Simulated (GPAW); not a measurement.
## VS2 (P-3m1): the V K absorption edge

What does one-electron theory with a core hole give for the V K edge of VS2 (P-3m1)?

Program: GPAW 26.7.0. Level of theory: X-ray absorption from dipole matrix elements to empty bands, plane-wave PAW LDA. Results are calculated unless marked as measured.

### 1. Starting point

It takes space group P-3m1 (No. 164, trigonal). Conventional cell: a = 3.270 Å, b = 3.270 Å, c = 5.933 Å, α = 90.00°, β = 90.00°, γ = 120.00°. Nearest to V lie 6 S at 2.36 Å. Nearest to S lie 3 V at 2.36 Å. Farther neighbours and most contacts between anions are not listed.

### 2. The field without a hole

A plain self-consistent run shows whether there is a gap and which moments survive; both decide the set-up of the core-hole run.

File scf.py:

```python
import numpy as np
from ase import Atoms
from ase.parallel import parprint, paropen
from gpaw import GPAW, PW, FermiDirac, Mixer, MixerDif, setup_paths
from gpaw.test import gen
setup_paths.insert(0, '.')
gen('V', name='nch1s', xcname='LDA', corehole=(1, 0, 0), write_xml=True)
from gpaw.mpi import world
world.barrier()

atoms = Atoms('V2S4',
    cell=[[1.63483261, 2.83161315, 0],
     [-1.63483261, 2.83161315, 5.93307177],
     [3.26966523, 0, 5.93307177]],
    scaled_positions=[[0, 0, 0],
     [0.5, 0.5, 0.5],
     [0.38031167, 0.286355, 0.95302167],
     [0.88031167, 0.786355, 0.45302167],
     [0.11968834, 0.213645, 0.54697833],
     [0.61968833, 0.713645, 0.04697833]],
    magmoms=[2.0, -2.0, 0.0, 0.0, 0.0, 0.0],
    pbc=True)
atoms.calc = calc = GPAW(legacy_gpaw=True, mode=PW(430, force_complex_dtype=True), xc='LDA', setups={0: 'nch1s'},
    kpts={'size': (4, 4, 4), 'gamma': True}, occupations=FermiDirac(0.05),
    charge=0, mixer=MixerDif(0.05, 8, 50), maxiter=150,
    convergence={'density': 0.0001, 'eigenstates': 1e-6}, txt='scf.txt')
energy = atoms.get_potential_energy() + calc.get_reference_energy()
ef = calc.get_fermi_level()
out = dict(energy=energy, fermi=ef, forces=atoms.get_forces().tolist(), magmoms=atoms.get_magnetic_moments().tolist())
parprint(f'all-electron energy {energy:.4f} eV, Fermi level {ef:.4f} eV')
ev = np.array([[calc.get_eigenvalues(k, s) for k in range(len(calc.get_ibz_k_points()))] for s in range(calc.get_number_of_spins())])
out['homo'], out['lumo'], out['counts'] = ev[ev < ef].max(), ev[ev > ef].min(), sorted(set((ev < ef).sum((0, 2)).tolist()))
out['filled'] = (ev[:, 0] < ef).sum(1).tolist()
import json
with paropen('out.json', 'w') as f:
    json.dump(out, f)
```

Command:

```bash
> OMP_NUM_THREADS=1 mpirun -n 4 gpaw python scf.py
```

Numbers of over 12 decimals in the logs are rounded to 6 here.

The program printed:

```text
Input parameters:
  convergence: {density: 0.0001,
                eigenstates: 1e-06}
  kpts: {gamma: True,
         size: (4, 4, 4)}
  maxiter: 150
  mixer: {backend: pulay,
          beta: 0.05,
          method: difference,
          nmaxold: 8,
          weight: 50}
  mode: {ecut: 430.0,
         force_complex_dtype: True,
         name: pw}
  occupations: {fixmagmom: False,
                name: fermi-dirac,
                width: 0.05}
  setups: {0: nch1s}

Initialize ...

[... PAW data sets ...]

Reference energy: -94833.539443  # eV

Spin-polarized calculation.
Initial magnetic moment: 0.000000

[... convergence settings ...]
Symmetries present (total): 2
  [... symmetry matrices ...]

64 k-points: 4 x 4 x 4 Monkhorst-Pack grid + [1/8,1/8,1/8]
36 k-points in the irreducible part of the Brillouin zone
       k-points in crystal coordinates                weights
   0:     0.00000000    0.00000000    0.00000000          1/64
   1:     0.00000000    0.00000000    0.25000000          2/64
   2:     0.00000000    0.00000000    0.50000000          1/64
   3:     0.00000000    0.25000000   -0.25000000          2/64
   4:     0.00000000    0.25000000    0.00000000          2/64
   5:     0.00000000    0.25000000    0.25000000          2/64
   6:     0.00000000    0.25000000    0.50000000          2/64
   7:     0.00000000    0.50000000    0.00000000          1/64
   8:     0.00000000    0.50000000    0.25000000          2/64
   9:     0.00000000    0.50000000    0.50000000          1/64
          ...
  35:     0.50000000    0.50000000    0.50000000          1/64

Wave functions: Plane wave expansion
  Cutoff energy: 430.000 eV
  Number of coefficients (min, max): 2200, 2241
  Pulay-stress correction: 0.000000 eV/Ang^3 (de/decut=0.000000)
  Using FFTW library
  Wavefunction extrapolation:
    Improved wavefunction reuse through dual PAW basis

Occupation numbers: Fermi-Dirac:
  width: 0.0500  # eV

Eigensolver
   Davidson(niter=2)

Densities:
  Coarse grid: 16*35*35 grid
  Fine grid: 32*70*70 grid
  Total Charge: 0.000000

Density mixing:
  Method: difference
  Backend: pulay
  Linear mixing parameter: 0.05
  old densities: 8
  Width of damping distribution: 1.1
  Damping of long wavelength oscillations: 50

[... Hamiltonian set-up ...]
Number of atoms: 6
Number of atomic orbitals: 42
Number of bands in calculation: 34
Number of valence electrons: 50
Bands to converge: occupied

... initialized

Initializing position-dependent things.

Density initialized from atomic densities
Creating initial wave functions:
  34 bands from LCAO basis set

              S
                S
             V

         S
            S

       V

Atomic positions and initial magnetic moments

Positions:
   0 V      0.000000    0.000000    0.000000    ( 0.0000,  0.0000,  2.0000)
   1 V      1.634833    2.831613    5.933072    ( 0.0000,  0.0000, -2.0000)
   2 S      3.269665    1.887742    7.353311    ( 0.0000,  0.0000,  0.0000)
   3 S      1.634833    4.719355    7.353311    ( 0.0000,  0.0000,  0.0000)
   4 S      1.634833    0.943871    4.512833    ( 0.0000,  0.0000,  0.0000)
   5 S     -0.000000    3.775484    4.512833    ( 0.0000,  0.0000,  0.0000)

Unit cell:
           periodic     x           y           z      points  spacing
  1. axis:    yes    1.634833    2.831613    0.000000    16     0.1970
  2. axis:    yes   -1.634833    2.831613    5.933072    35     0.1460
  3. axis:    yes    3.269665    0.000000    5.933072    35     0.1460

  Lengths:   3.269665   6.774367   6.774367
  Angles:   49.415420  76.035170  76.035170

Effective grid spacing dv^(1/3) = 0.1776

iter:   1   -43.190507                   +0.0000
iter:   2   -43.613284   -0.32  -1.30    -0.0000
iter:   3   -43.490968   -1.32  -1.31    +0.0000
iter:   4   -43.409832   -1.88  -1.36    +0.0000
iter:   5   -43.216034   -1.18  -1.42    -0.0000
iter:   6   -43.419590   -1.92  -1.73    -0.0000
iter:   7   -43.092021   -1.57  -1.63    -0.0000
iter:   8   -43.086466   -2.85  -2.42    -0.0000
iter:   9   -43.086698c  -3.63  -2.64    -0.0000
iter:  10   -43.088222c  -3.40  -2.63    -0.0000
iter:  11   -43.084986c  -3.56  -2.59    -0.0000
iter:  12   -43.085366c  -3.99  -3.28    -0.0000
iter:  13   -43.084831c  -4.21  -2.99    -0.0000
iter:  14   -43.084825c  -4.68  -3.68    -0.0000
iter:  15   -43.084817c  -6.19c -3.73    -0.0000
iter:  16   -43.084835c  -5.46  -3.96    -0.0000
iter:  17   -43.084823c  -6.73c -4.15c   -0.0000

Converged after 17 iterations.

Dipole moment: (0.000000, 0.000000, -0.000000) |e|*Ang

Total magnetic moment: (0.000000, 0.000000, -0.000001)
Local magnetic moments:
   0 V  ( 0.000000,  0.000000, -0.000112)
   1 V  ( 0.000000,  0.000000,  0.000111)
   2 S  ( 0.000000,  0.000000,  0.000002)
   3 S  ( 0.000000,  0.000000, -0.000002)
   4 S  ( 0.000000,  0.000000, -0.000002)
   5 S  ( 0.000000,  0.000000,  0.000002)

Energy contributions relative to reference atoms: (reference = -94833.539443)

Kinetic:         +6.406490
Potential:      -12.981092
External:        +0.000000
XC:             -36.842975
Entropy (-ST):   -0.040864
Local:           +0.353186
SIC:             +0.000000
--------------------------
Free energy:    -43.105255
Extrapolated:   -43.084823

Spin contamination: 0.000133 electrons
Showing only first 2 kpts
                      Up                     Down
 Kpt  Band  Eigenvalues  Occupancy  Eigenvalues  Occupancy
  0    23      5.54654    0.98654      5.54654    0.98654
  0    24      5.55058    0.98542      5.55058    0.98542
  0    25      5.84345    0.16192      5.84345    0.16192
  0    26      5.98179    0.01200      5.98179    0.01200

  1    23      4.99429    1.00000      4.99429    1.00000
  1    24      5.09995    1.00000      5.09995    1.00000
  1    25      5.75205    0.54587      5.75205    0.54587
  1    26      6.50843    0.00000      6.50843    0.00000

Fermi level: 5.76125

No gap
No difference between direct/indirect transitions

Forces in eV/Ang:
  0 V     0.00000    0.00000    0.00000
  1 V     0.00000    0.00000    0.00000
  2 S    -0.02243    0.01295   -0.19591
  3 S    -0.02240    0.01293   -0.19605
  4 S     0.02240   -0.01293    0.19605
  5 S     0.02243   -0.01295    0.19591
Scalar-relativistic atomic LDA calculation for V (Vanadium, Z=23)
Core hole in 1s state (1s occupation: 2.0)
600 radial gridpoints.
|------------------------------------------------|
|------------------------------------------------|
[... the atom generator's iteration count ...]

Energy contributions:
-------------------------
Kinetic:     +955.029371
XC:           -43.122236
Potential:  -1858.849044
-------------------------
Total:       -946.941909

state      eigenvalue         ekin         rmax
-----------------------------------------------
1s^2.0 :  -196.597232   257.919670        0.044
2s^2.0 :   -22.085145    45.302139        0.256
2p^6.0 :   -18.478769    44.150141        0.208
3s^2.0 :    -2.565793     9.552670        0.820
3p^6.0 :    -1.615533     8.189495        0.844
3d^3.0 :    -0.197746     4.508086        0.888
4s^2.0 :    -0.178072     0.959169        2.730
4p^0.0 :    -0.056085     0.492748        3.640
-----------------------------------------------
(units: Bohr and Hartree)

Generating PAW setup
Kinetic energy of the core from tauc = 876.584188
Cutoffs:
rc(s)=2.370
rc(p)=2.420
rc(d)=2.210
rc(vbar)=2.310
rc(comp)=2.240
rc(nct)=2.420

Kinetic energy of the core states: 871.344464
Charge: 0.0
Core electrons: 10.0
Valence electrons: 13.0
Pseudo-core charge: 0.000000
Shape function alpha=1.993
Pseudo-electron charge 4.828295
state    eigenvalue         norm
--------------------------------
3s(2) :    -2.565793     0.236428
4s(2) :    -0.178072     1.003464
3p(6) :    -1.615533     0.171625
4p(0) :    -0.056085     0.989693
3d(3) :    -0.197746     0.439587
*d    :     0.802254
--------------------------------

Diagonalizing with gridspacing h=0.050

state   all-electron     PAW
-------------------------------
3s:      -2.565793    -2.566150
3p:      -1.615533    -1.616425
3d:      -0.197746    -0.198316
*f:                    0.067119
-------------------------------
all-electron energy -94876.6243 eV, Fermi level 5.7612 eV
```

Wall time 30 s (4 MPI ranks of Intel Xeon Platinum 8488C (Sapphire Rapids), shared host); peak memory 0.3 GiB.

The mesh shows no gap, so the system is treated as a metal and the core electron is put at the Fermi level (neutral cell).

### 3. Reference energy of the supercell

The photon energy needs a difference of total energies, so the cell and mesh of the coming hole run are first run without a hole.

scf.py: that of step 2 with these lines changed.

```diff
@@ -10,16 +10,22 @@
 
-atoms = Atoms('V2S4',
-    cell=[[1.63483261, 2.83161315, 0],
-     [-1.63483261, 2.83161315, 5.93307177],
-     [3.26966523, 0, 5.93307177]],
+atoms = Atoms('V4S8',
+    cell=[[3.26966523, 5.6632263, 0],
+     [6.53933045, 0, 0],
+     [-3.26966523, 0, -5.93307177]],
     scaled_positions=[[0, 0, 0],
-     [0.5, 0.5, 0.5],
-     [0.38031167, 0.286355, 0.95302167],
-     [0.88031167, 0.786355, 0.45302167],
-     [0.11968834, 0.213645, 0.54697833],
-     [0.61968833, 0.713645, 0.04697833]],
-    magmoms=[2.0, -2.0, 0.0, 0.0, 0.0, 0.0],
+     [0.5, 0, 0],
+     [0.5, 0.5, 0],
+     [0, 0.5, 0],
+     [0.33333333, 0.713645, 0.76062333],
+     [0.83333333, 0.713645, 0.76062333],
+     [0.83333333, 0.213645, 0.76062333],
+     [0.33333333, 0.213645, 0.76062333],
+     [0.16666667, 0.786355, 0.23937667],
+     [0.66666667, 0.786355, 0.23937667],
+     [0.66666667, 0.286355, 0.23937667],
+     [0.16666667, 0.286355, 0.23937667]],
+    magmoms=[2.0, 2.0, -2.0, -2.0, 0.0, 0.0, 0.0, 0.0, 0.0, 0.0, 0.0, 0.0],
     pbc=True)
 atoms.calc = calc = GPAW(legacy_gpaw=True, mode=PW(430, force_complex_dtype=True), xc='LDA', setups={0: 'nch1s'},
-    kpts={'size': (4, 4, 4), 'gamma': True}, occupations=FermiDirac(0.05),
+    kpts={'size': (3, 3, 3), 'gamma': True}, occupations=FermiDirac(0.1),
     charge=0, mixer=MixerDif(0.05, 8, 50), maxiter=150,
```

The program printed:

```text
Input parameters:
  convergence: {density: 0.0001,
                eigenstates: 1e-06}
  kpts: {gamma: True,
         size: (3, 3, 3)}
  maxiter: 150
  mixer: {backend: pulay,
          beta: 0.05,
          method: difference,
          nmaxold: 8,
          weight: 50}
  mode: {ecut: 430.0,
         force_complex_dtype: True,
         name: pw}
  occupations: {fixmagmom: False,
                name: fermi-dirac,
[...]
4s(2) :    -0.178072     1.003464
3p(6) :    -1.615533     0.171625
4p(0) :    -0.056085     0.989693
3d(3) :    -0.197746     0.439587
*d    :     0.802254
--------------------------------

Diagonalizing with gridspacing h=0.050

state   all-electron     PAW
-------------------------------
3s:      -2.565793    -2.566150
3p:      -1.615533    -1.616425
3d:      -0.197746    -0.198316
*f:                    0.067119
-------------------------------
all-electron energy -189753.2361 eV, Fermi level 5.7890 eV
[key lines of the parts left out:]
Converged after 20 iterations.
Dipole moment: (-0.000000, 0.000000, -0.000000) |e|*Ang
Free energy:    -86.326045
Fermi level: 5.78904
```

Elapsed: 56 s, on 4 MPI ranks; peak memory 0.43 GiB; 3.7 min of CPU time.

Reference energy: -189753.236 eV with the cores included.

(Part 1 of 2 ends here.)

[Banner, clock and machine lines of the logs are left out without a mark of their own.]

[Logs are printed without paths, hosts, clocks, repeated set-up lines and the standing remarks that a program may print on its own settings, such as how far it seeks lower states.]

[Hosts, paths, dates, database ids (printed as entryN), source tags and the programs' standing remarks are cut or masked in the printed files.]

[Lists of maxima count a maximum above −3 eV only where it reaches 4 % of the highest in the window and stands out from its surroundings by 2 % of it (1.5 % where it reaches 55 %); shoulders and weaker maxima are passed over, and of the rest the first, up to two pre-edge ones and the few strongest are named.]
